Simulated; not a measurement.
Wanted: an absorber whose onset lies between 1.0 and 1.6 eV, as computed with an electronic-structure code, PBEsol, independent particles, without spin-orbit coupling.

Which candidate fits best?
A. GaN (P6_3mc)
B. AlAs (F-43m)
C. HfO2 (P2_1/c)
D. BAs (F-43m)
E. As2Pt (Pa-3)

E. As2Pt: onset 1.03 eV, n(1550 nm) = 5.62, ε∞ 26.49; GaN: onset 1.93 eV, n(1550 nm) = 2.47, ε∞ 6.01/6.13; AlAs: onset 2.04 eV, n(1550 nm) = 3.24, ε∞ 10.17; HfO2: onset 4.53 eV, n(1550 nm) = 2.30, ε∞ 5.26/5.28/4.97; BAs: onset 3.24 eV, n(1550 nm) = 3.24, ε∞ 10.30. Onset means α over 10⁴ cm⁻¹ along the first axis, or the direct gap if that lies higher, at a semilocal gap, which is as a rule too small; an indirect gap lets a real crystal absorb weakly lower down.

Measured cost of this study's runs, whether or not they are used above (cutoff 420 eV), on shared hosts:

| run | level | formula | atoms | k-mesh | dense mesh | hardware | wall time |
| --- | --- | --- | --- | --- | --- | --- | --- |
| SCF and bands | PBE | As2Pt | 12 | 4×4×4 | – | 8 threads of Arm Neoverse V1 | 7.8 s |
| SCF and optical response | PBEsol | As2Pt | 12 | 4×4×4 | 4×4×4 | 8 threads of Arm Neoverse V1 | 86 s |
| SCF and bands | PBE | GaN | 4 | 8×8×5 | – | 4 threads of Arm Neoverse V2 | 1.6 s |
| SCF and optical response | PBEsol | GaN | 4 | 8×8×5 | 12×12×6 | 4 threads of Arm Neoverse V2 | 35 s |
| SCF and bands | PBE | AlAs | 2 | 7×7×7 | – | 4 threads of Arm Neoverse V1 | 1.2 s |
| SCF and optical response | PBEsol | AlAs | 2 | 7×7×7 | 10×10×10 | 4 threads of Arm Neoverse V1 | 9.3 s |
| SCF and bands | PBE | HfO2 | 12 | 4×4×4 | – | 8 threads of Arm Neoverse V1 | 7.8 s |
| SCF and optical response | PBEsol | HfO2 | 12 | 4×4×4 | 4×4×4 | 8 threads of Arm Neoverse V1 | 79 s |
| SCF and bands | PBE | BAs | 2 | 8×8×8 | – | 4 threads of Arm Neoverse V2 | 1.2 s |
| SCF and optical response | PBEsol | BAs | 2 | 8×8×8 | 12×12×12 | 4 threads of Arm Neoverse V2 | 5.5 s |
